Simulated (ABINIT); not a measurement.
## C (Diamond): zero-point renormalisation of the gap

Aim: how phonons shift the band gap of C (Diamond), at zero temperature and above.

Program: ABINIT 10.8.3. Level of theory: DFT LDA, scalar-relativistic, plane waves, PseudoDojo norm-conserving pseudopotentials. Results are calculated unless marked as measured.

**Measured values to reproduce.**

For C, diamond (commercial powder sealed under argon, after heating to 1000 K and fast cooling, 300 K), “Electron density and thermal motion of diamond at elevated temperatures” (2023, pmc:9813686) gives, by synchrotron powder X-ray diffraction: lattice constant a (cubic a, 300K data set after heating to 1000 K) 3.56718 ± 3e-06 Å [Measured after heating to 1000 K and fast cooling; wavelength calibrated on LaB6, its …].

For C, diamond cubic (homoepitaxial MPCVD diamond grown without added nitrogen gas, 300 K), “A Diamond Temperature Sensor Based on the Energy Level Shift of Nitrogen-Vacancy Color Centers” (2019, pmc:6915693) gives, by confocal micro-Raman, 532 nm: Raman mode (first-order Raman line of diamond (zone-centre optical phonon)) 1332.6 cm⁻¹ [epitaxial CVD layer on HPHT type Ib diamond substrate; measurement temperature not stated …].

Most raw output is cut from this account.

## (1) The structure

Symmetry: Fd-3m, No. 227, cubic system. The conventional cell has a = 3.567 Å, b = 3.567 Å, c = 3.567 Å, α = 90.00°, β = 90.00°, γ = 90.00°. Nearest to C lie 4 C at 1.54 Å.

## (2) A first look

A first run with smearing and empty bands tells whether the crystal has a gap, which decides between fixed occupations and smearing later on.

Contents of probe.abi:

```
# ground state
tolvrs 1.0d-08
prtden 1
prtwf 1
prtpot 1

# basis, mesh and filling
ecut 37.0
ngkpt 8 8 8
nshiftk 1
shiftk 0.0 0.0 0.0
istwfk *1
occopt 7
tsmear 0.005
nband 9
nstep 100
diemac 9.0
prtebands 0
prtgsr 0
useylm 1

# cell and atoms
acell 3*1.0 Angstrom
rprim 
    -1.78337 0.0 1.78337
    0.0 1.78337 1.78337
    -1.78337 1.78337 0.0
ntypat 1
znucl 6
natom 2
typat 1 1
xred 
    0.5 0.5 0.5
    0.25 0.25 0.25
pp_dirpath "./pseudo"
pseudos "C.upf"
```

On the command line:

```
OMP_NUM_THREADS=1 mpirun -n 16 abinit probe.abi > probe.log
```

The job ended after 1.4 s (16 MPI ranks of Arm Neoverse V2, shared host).

Read from the output:

| Property | Result |
| --- | --- |
| volume per atom | 5.672 Å³ |
| pressure | -11.97 GPa |
| gap on the k-mesh | 4.142 eV |

A gap of 4.1 eV opens on this mesh, so the crystal is taken as an insulator; the printed pressure holds the stress of the finite basis too.

## (3) Relaxing the cell and atoms

The harmonic expansion needs vanishing forces, and a free crystal bears no stress, so cell and atoms are brought to rest. Stress is more sensitive to the basis than forces are: the last 3 Ha under the cutoff are smoothed with ecutsm, and the cutoff is raised above that of the later runs.

Contents of relax.abi:

```
# relaxation
ionmov 2
optcell 2
dilatmx 1.08
ntime 40
tolmxf 1.0d-05
tolvrs 1.0d-14
prtwf 0
prtden 0
chksymtnons 0

# basis, mesh and filling
ecut 46.0
ecutsm 3.0
ngkpt 12 12 12
nshiftk 1
shiftk 0.0 0.0 0.0
istwfk *1
occopt 1
nband 4
nstep 100
diemac 9.0
prtebands 0
prtgsr 0
useylm 1

# cell and atoms
acell 3*1.0 Angstrom
rprim 
    -1.78337 0.0 1.78337
    0.0 1.78337 1.78337
    -1.78337 1.78337 0.0
ntypat 1
znucl 6
natom 2
typat 1 1
xred 
    0.5 0.5 0.5
    0.25 0.25 0.25
pp_dirpath "./pseudo"
pseudos "C.upf"
```

On the command line:

```
OMP_NUM_THREADS=1 mpirun -n 16 abinit relax.abi > relax.log
```

It took 2.8 s on 16 MPI ranks; 42 s of CPU time.

The steps of the relaxation:

```tsv
step	energy less that of the first step (eV)	largest force (eV/Å)	volume (Å³)
1	0.0000	0.0000	11.34
2	-0.0082	0.0000	10.97
3	-0.0095	0.0000	11.07
4	-0.0095	0.0000	11.07
```

```tsv
conventional cell, symmetrised	before	after	change
a (Å)	3.567	3.538	-0.8 %
b (Å)	3.567	3.538	-0.8 %
c (Å)	3.567	3.538	-0.8 %
volume (Å³/atom)	5.67	5.53	-2.4 %
```

The relaxed structure:

```xyz
2
Lattice="-1.7689 0.0000 1.7689 0.0000 1.7689 1.7689 -1.7689 1.7689 0.0000" Properties=species:S:1:pos:R:3 pbc="T T T"
C    -1.7689    1.7689    1.7689
C    -0.8844    0.8844    0.8844
```

Numbers from this step:

| Property | Result |
| --- | --- |
| volume per atom | 5.535 Å³ |
| pressure | -9.08e-4 GPa |

The volume changes by -2.4 % in this run and stands -2.4 % from the first cell.

## (4) Ground state

The response is built on these wavefunctions, so the potential is converged far more tightly than an energy would need.

Contents of gs.abi:

```
# ground state
tolvrs 1.0d-16
prtden 1
prtwf 1
prtpot 1

# basis, mesh and filling
ecut 37.0
ngkpt 12 12 12
nshiftk 1
shiftk 0.0 0.0 0.0
istwfk *1
occopt 1
nband 4
nstep 100
diemac 9.0
prtebands 0
prtgsr 0
useylm 1

# cell and atoms
acell 3*1.0 Angstrom
rprim 
    -1.768859751 0.0 1.768859751
    0.0 1.768859751 1.768859751
    -1.768859751 1.768859751 0.0
ntypat 1
znucl 6
natom 2
typat 1 1
xred 
    0.5 0.5 0.5
    0.25 0.25 0.25
pp_dirpath "./pseudo"
pseudos "C.upf"
```

On the command line:

```
OMP_NUM_THREADS=1 mpirun -n 16 abinit gs.abi > gs.log
```

It took 1.6 s on 16 MPI ranks; 24 s of CPU time.

Numbers from this step:

```
pressure : -1.123 GPa
```

The cell stands at -1.1 GPa: the relaxation ran with a smoothed and higher cutoff, and the difference is a stress of the finite basis.

## (5) Empty bands

Empty bands on the ground state's density check that the gap assumed so far is there in this cell.

Contents of gap.abi:

```
# empty bands on the ground state's density
iscf -2
getden_filepath "gso_DEN"
tolwfr 1.0d-12
nbdbuf 2
prtwf 0

# basis, mesh and filling
ecut 37.0
ngkpt 12 12 12
nshiftk 1
shiftk 0.0 0.0 0.0
istwfk *1
occopt 1
nband 8
nstep 100
diemac 9.0
prtebands 0
prtgsr 0
useylm 1

# cell and atoms
acell 3*1.0 Angstrom
rprim 
    -1.768859751 0.0 1.768859751
    0.0 1.768859751 1.768859751
    -1.768859751 1.768859751 0.0
ntypat 1
znucl 6
natom 2
typat 1 1
xred 
    0.5 0.5 0.5
    0.25 0.25 0.25
pp_dirpath "./pseudo"
pseudos "C.upf"
```

On the command line:

```
OMP_NUM_THREADS=1 mpirun -n 16 abinit gap.abi > gap.log
```

Run time: 1.6 s. Hardware: 16 MPI ranks.

Read from the output:

* gap on the k-mesh: 4.223 eV

In this cell the gap on the mesh is 4.2 eV, indirect (smallest direct 5.6 eV), so fixed occupations hold.

## (6) Zone-centre response

The derivative of the wavefunctions by k comes first, since the response to a field is built on it; then the field and the displacements that symmetry doesn't supply are solved at q = 0.

It reads the wavefunctions written in step 4.

Contents of dfpt_gamma.abi:

```
ndtset 2

# common to the responses
getwfk_filepath "gso_WFK"
kptopt 2
nqpt 1
qpt 0.0 0.0 0.0
asr 0
chneut 0

# d/dk
rfelfd1 2
rfdir1 1 1 1
iscf1 -3
tolwfr1 1.0d-20

# displacements, field
rfphon2 1
rfatpol2 1 2
rfdir2 1 1 1
rfelfd2 3
getddk2 1
tolvrs2 1.0d-10
prtwf2 0
prtpot2 1

# basis, mesh and filling
ecut 37.0
ngkpt 12 12 12
nshiftk 1
shiftk 0.0 0.0 0.0
istwfk *1
occopt 1
nband 4
nstep 100
diemac 9.0
prtebands 0
prtgsr 0
useylm 1

# cell and atoms
acell 3*1.0 Angstrom
rprim 
    -1.768859751 0.0 1.768859751
    0.0 1.768859751 1.768859751
    -1.768859751 1.768859751 0.0
ntypat 1
znucl 6
natom 2
typat 1 1
xred 
    0.5 0.5 0.5
    0.25 0.25 0.25
pp_dirpath "./pseudo"
pseudos "C.upf"
```

On the command line:

```
OMP_NUM_THREADS=1 mpirun -n 16 abinit dfpt_gamma.abi > dfpt_gamma.log
```

Elapsed: 27 s, on 16 MPI ranks.

Read from the output:

```yaml
miss_of_the_charge_sum_rule: 1.87e-4 e
largest_acoustic_frequency_at_the_zone_centre_before_the_sum_rule: -0.29 cm⁻¹
highest_optical_zone_centre_mode_no_lo_to_term: 1322 cm⁻¹
lowest_optical_zone_centre_mode: 1322 cm⁻¹
mean_high_frequency_dielectric_constant: 5.707
```

Born charge (rows field, columns displacement), before the sum rule (e), principal values of the symmetric part by kind of site:

```tsv
atom	atoms with these values	low	middle	high	mean
C1	2	0.0001	0.0001	0.0001	0.0001
```

In full for C1:

```
0.0001 0.0000 0.0000
0.0000 0.0001 0.0000
0.0000 0.0000 0.0001
```

High-frequency dielectric tensor:

```
5.71 0.00 0.00
0.00 5.71 0.00
0.00 0.00 5.71
```

The acoustic modes at Γ come out as far as 0.3 cm⁻¹ from zero, where they should vanish, a small numerical error; the Born charges miss their sum rule by 1.9e-4 e, which is good.

## (7) Phonons on a q mesh

Linear response treats each wavevector of the 4×4×4 mesh in the unit cell; the first-order potentials are kept for the electron-phonon matrix elements.

Contents of dfpt_q.abi:

```
ndtset 7

# wavevectors
qpt1 0.25 0.0 0.0
qpt2 0.5 0.0 0.0
qpt3 0.25 0.25 0.0
qpt4 0.5 0.25 0.0
qpt5 -0.25 0.25 0.0
qpt6 0.5 0.5 0.0
qpt7 -0.25 0.5 0.25

# displacements
getwfk_filepath "gso_WFK"
getwfq_filepath "gso_WFK"
kptopt 3
nqpt 1
rfphon 1
rfatpol 1 2
rfdir 1 1 1
tolvrs 1.0d-10
prtwf 0
prtpot 1

# basis, mesh and filling
ecut 37.0
ngkpt 12 12 12
nshiftk 1
shiftk 0.0 0.0 0.0
istwfk *1
occopt 1
nband 4
nstep 100
diemac 9.0
prtebands 0
prtgsr 0
useylm 1

# cell and atoms
acell 3*1.0 Angstrom
rprim 
    -1.768859751 0.0 1.768859751
    0.0 1.768859751 1.768859751
    -1.768859751 1.768859751 0.0
ntypat 1
znucl 6
natom 2
typat 1 1
xred 
    0.5 0.5 0.5
    0.25 0.25 0.25
pp_dirpath "./pseudo"
pseudos "C.upf"
```

On the command line:

```
OMP_NUM_THREADS=1 mpirun -n 16 abinit dfpt_q.abi > dfpt_q.log
```

Run time: 2.7 min. Hardware: 16 MPI ranks.

This step gave:

| Property | Result |
| --- | --- |
| lowest mode on the q mesh (acoustic ones at the zone centre apart) | 411.7 cm⁻¹ |

Frequencies (cm⁻¹) before the sum rule at the irreducible wavevectors but Γ, which is solved apart; negative means imaginary. Frequencies by wavevector:

```tsv
q (fractions)	star	mode 1	mode 2	mode 3	mode 4	mode 5	mode 6
0.25 0 0	8	411.7	411.7	706.1	1270	1270	1331
0.5 0 0	4	549.9	549.9	1078	1231	1231	1263
0.25 0.25 0	6	538	538	760.6	1227	1227	1342
0.5 0.25 0	24	685.8	832.4	985.5	1160	1178	1262
-0.25 0.25 0	12	621.8	783.1	877.1	1186	1235	1265
0.5 0.5 0	3	787.8	787.8	1100	1100	1218	1218
-0.25 0.5 0.25	6	924.7	924.7	1015	1015	1188	1188
```

## (8) Interpolated phonon bands

anaddb transforms the dynamical matrices to force constants, with the dipole-dipole part treated apart, and back along the path; points of the mesh come back as solved, but for the sum rule and, in polar crystals, the LO-TO term at Γ; the rest is interpolation.

Contents of anaddb.abi:

```
ddb_filepath "all_DDB"
output_file "anaddb.abo"
outdata_prefix "anaddb"
ifcflag 1
ngqpt 4 4 4
nqshft 1
q1shft 0.0 0.0 0.0
asr 1
chneut 1
dipdip 1
dipquad 0
quadquad 0
enunit 0
eivec 0
nph1l 62
qph1l 
    0.0 5.0d-06 5.0d-06 1.0
    0.0 0.05 0.05 1.0
    0.0 0.1 0.1 1.0
    0.0 0.15 0.15 1.0
    0.0 0.2 0.2 1.0
    0.0 0.25 0.25 1.0
    0.0 0.3 0.3 1.0
    0.0 0.35 0.35 1.0
    0.0 0.4 0.4 1.0
    0.0 0.45 0.45 1.0
    0.0 0.5 0.5 1.0
    0.0 0.5125 0.4875 1.0
    0.0 0.525 0.475 1.0
    0.0 0.5375 0.4625 1.0
    0.0 0.55 0.45 1.0
    0.0 0.5625 0.4375 1.0
    0.0 0.575 0.425 1.0
    0.0 0.5875 0.4125 1.0
    0.0 0.6 0.4 1.0
    0.0 0.6125 0.3875 1.0
    0.0 0.625 0.375 1.0
    -0.375 0.375 0.0 1.0
    -0.3375 0.3375 0.0 1.0
    -0.3 0.3 0.0 1.0
    -0.2625 0.2625 0.0 1.0
    -0.225 0.225 0.0 1.0
    -0.1875 0.1875 0.0 1.0
    -0.15 0.15 0.0 1.0
    -0.1125 0.1125 0.0 1.0
    -0.075 0.075 0.0 1.0
    -0.0375 0.0375 0.0 1.0
    0.0 5.0d-06 0.0 1.0
    0.0 0.05 0.0 1.0
    0.0 0.1 0.0 1.0
    0.0 0.15 0.0 1.0
    0.0 0.2 0.0 1.0
    0.0 0.25 0.0 1.0
    0.0 0.3 0.0 1.0
    0.0 0.35 0.0 1.0
    0.0 0.4 0.0 1.0
    0.0 0.45 0.0 1.0
    0.0 0.5 0.0 1.0
    -0.025 0.5 0.025 1.0
    -0.05 0.5 0.05 1.0
    -0.075 0.5 0.075 1.0
    -0.1 0.5 0.1 1.0
    -0.125 0.5 0.125 1.0
    -0.15 0.5 0.15 1.0
    -0.175 0.5 0.175 1.0
    -0.2 0.5 0.2 1.0
    -0.225 0.5 0.225 1.0
    -0.25 0.5 0.25 1.0
    -0.225 0.5 0.275 1.0
    -0.2 0.5 0.3 1.0
    -0.175 0.5 0.325 1.0
    -0.15 0.5 0.35 1.0
    -0.125 0.5 0.375 1.0
    -0.1 0.5 0.4 1.0
    -0.075 0.5 0.425 1.0
    -0.05 0.5 0.45 1.0
    -0.025 0.5 0.475 1.0
    0.0 0.5 0.5 1.0
```

Contents of mrgddb.in:

```
all_DDB
merged
8
dfpt_gammao_DS2_DDB
dfpt_qo_DS1_DDB
dfpt_qo_DS2_DDB
dfpt_qo_DS3_DDB
dfpt_qo_DS4_DDB
dfpt_qo_DS5_DDB
dfpt_qo_DS6_DDB
dfpt_qo_DS7_DDB
```

On the command line:

```
mrgddb < mrgddb.in > mrgddb.log
OMP_NUM_THREADS=1 anaddb anaddb.abi > anaddb.log
```

The job ended after 0.57 s (1 thread).

This step gave:

- lowest frequency on the path: 0 cm⁻¹

Anaddb, dipole-dipole term. The phonon branches at the labelled points (cm⁻¹):

```tsv
point	branch 1	branch 2	branch 3	branch 4	branch 5	branch 6
Γ	0	0	0	1322	1322	1322
halfway	538	538	761	1227	1227	1342
X	788	788	1100	1100	1218	1218
halfway	782	848	1076	1103	1180	1233
U	759	982	1024	1079	1116	1256
jump to K	759	982	1024	1079	1116	1256
halfway	502	607	752	1236	1268	1302
Γ	0	0	0	1322	1322	1322
halfway	412	412	706	1270	1270	1331
L	550	550	1078	1231	1231	1263
halfway	685	787	1045	1140	1203	1241
W	925	925	1015	1015	1188	1188
halfway	842	842	1074	1074	1202	1202
X	788	788	1100	1100	1218	1218
```

All branches are real along the path.

## (9) Sums over the zone

Sums over the zone need many more wavevectors than were solved, so the interpolation is sampled on a dense mesh.

Contents of anaddb.abi:

```
ddb_filepath "all_DDB"
output_file "anaddb.abo"
outdata_prefix "anaddb"
ifcflag 1
ngqpt 4 4 4
nqshft 1
q1shft 0.0 0.0 0.0
asr 1
chneut 1
dipdip 1
dipquad 0
quadquad 0
prtdos 2
ng2qpt 22 22 22
dosdeltae 4.5563e-06
ntemper 11
temperinc 100.0
tempermin 0.0
```

On the command line:

```
OMP_NUM_THREADS=1 anaddb anaddb.abi > anaddb.log
```

Run time: 2.5 s. Hardware: 1 thread.

This step gave:

```
share of modes beyond 3i cm⁻¹ on the dense interpolated mesh : 0
zero-point energy per atom                                   : 183.7 meV
heat capacity at 300 K                                       : 6.121 J/(mol atoms K)
vibrational entropy at 300 K                                 : 2.361 J/(mol atoms K)
```

The phonon density of states has structure finer than the step of the table below, so its rows give means over 25 cm⁻¹, whole bins alone (the curve runs from -30 to 1365 cm⁻¹). Peaks (cm⁻¹: height): 1014.0: 0.009, 1248.0: 0.0271, 1329.0: 0.0116.

Tetrahedra. Table of phonon density of states by wavenumber; means over each step:

```tsv
wavenumber (cm⁻¹)	phonon density of states (1/cm⁻¹/cell)
25	0
50	6.4e-6
75	1.2e-5
100	4.6e-5
125	7.4e-5
150	1.1e-4
175	1.6e-4
200	2.1e-4
225	2.7e-4
250	3.5e-4
275	4.3e-4
300	5.2e-4
325	6.4e-4
350	7.6e-4
375	9.1e-4
400	0.00109
425	0.00129
450	0.00154
475	0.00184
500	0.00223
525	0.00280
550	0.00387
575	0.00451
600	0.00466
625	0.00482
650	0.00497
675	0.00515
700	0.00534
725	0.00558
750	0.00586
775	0.00622
800	0.00545
825	0.00463
850	0.00425
875	0.00405
900	0.00399
925	0.00421
950	0.00439
975	0.00439
1000	0.00622
1025	0.00718
1050	0.00492
1075	0.00391
1100	0.00497
1125	0.00525
1150	0.00875
1175	0.0132
1200	0.0129
1225	0.0177
1250	0.0246
1275	0.0126
1300	0.00773
1325	0.00776
1350	6.8e-4
```

Harmonic thermodynamic functions per atom, summed over the density of states scaled to three modes an atom; melting is ignored. Thermodynamic functions:

```tsv
T (K)	F_vib (meV/atom)	S (J/mol-atom/K)	C_V (J/mol-atom/K)
0	183.7	0	0
50	183.7	0.006	0.021
100	183.7	0.068	0.24
200	183.4	0.734	2.314
300	181.9	2.361	6.121
400	178.2	4.676	10.09
500	172.1	7.296	13.38
600	163.1	9.967	15.88
700	151.4	12.56	17.74
800	137.1	15.03	19.12
900	120.3	17.34	20.16
1000	101.2	19.51	20.96
```

At 300 K the heat capacity has reached 25 % of the Dulong-Petit value.

## (10) Modes with the sum rule

anaddb reads the merged derivatives and imposes the acoustic sum rule.

Contents of anaddb.abi:

```
ddb_filepath "gamma_DDB"
output_file "anaddb.abo"
outdata_prefix "anaddb"
asr 1
chneut 1
enunit 2
eivec 1
nph1l 1
qph1l 0.0 0.0 0.0 1.0
dieflag 1
nph2l 3
qph2l 
    1.0 0.0 0.0 0.0
    0.0 0.0 1.0 0.0
    1.0 1.0 1.0 0.0
```

Contents of mrgddb.in:

```
gamma_DDB
merged
2
dfpt_gammao_DS2_DDB
gso_DDB
```

On the command line:

```
mrgddb < mrgddb.in > mrgddb.log
OMP_NUM_THREADS=1 anaddb anaddb.abi > anaddb.log
```

Wall time 0.54 s (1 thread).

No LO-TO term; unit eigenvectors of the mass-weighted matrix, from anaddb's displacements. Modes at Γ:

```tsv
mode	frequency (cm⁻¹)	symmetry
1	0.0	acoustic
2	0.0	acoustic
3	0.0	acoustic
4	1322.2	T2g
5	1322.2	T2g
6	1322.2	T2g
```

Displacements in mode 4 (1322.2 cm⁻¹), the largest set to 1:
```
C1   0.00  0.00 -1.00
C2   0.00  0.00  1.00
```

## (11) Levels on a dense mesh

The self-energy needs states at k+q for every q of the fine mesh, and a few empty bands; the higher ones come from a Sternheimer equation.

Contents of nscf.abi:

```
# bands on a dense mesh
iscf -2
getden_filepath "gso_DEN"
tolwfr 1.0d-16
nbdbuf 2
prtwf 1

# basis, mesh and filling
ecut 37.0
ngkpt 24 24 24
nshiftk 1
shiftk 0.0 0.0 0.0
istwfk *1
occopt 1
nband 12
nstep 100
diemac 9.0
prtebands 0
prtgsr 0
useylm 1

# cell and atoms
acell 3*1.0 Angstrom
rprim 
    -1.768859751 0.0 1.768859751
    0.0 1.768859751 1.768859751
    -1.768859751 1.768859751 0.0
ntypat 1
znucl 6
natom 2
typat 1 1
xred 
    0.5 0.5 0.5
    0.25 0.25 0.25
pp_dirpath "./pseudo"
pseudos "C.upf"
```

On the command line:

```
OMP_NUM_THREADS=1 mpirun -n 16 abinit nscf.abi > nscf.log
```

Elapsed: 5.8 s, on 16 MPI ranks; 90 s of CPU time.

[end of part 1 of 2]

[Host names and launcher messages were left out of these logs when they were recorded.]

[Logs are printed without paths, hosts, clocks, repeated set-up lines and the standing remarks that a program may print on its own settings, such as how far it seeks lower states.]

[Hosts, paths, dates, database ids (printed as entryN), source tags and the programs' standing remarks are cut or masked in the printed files.]
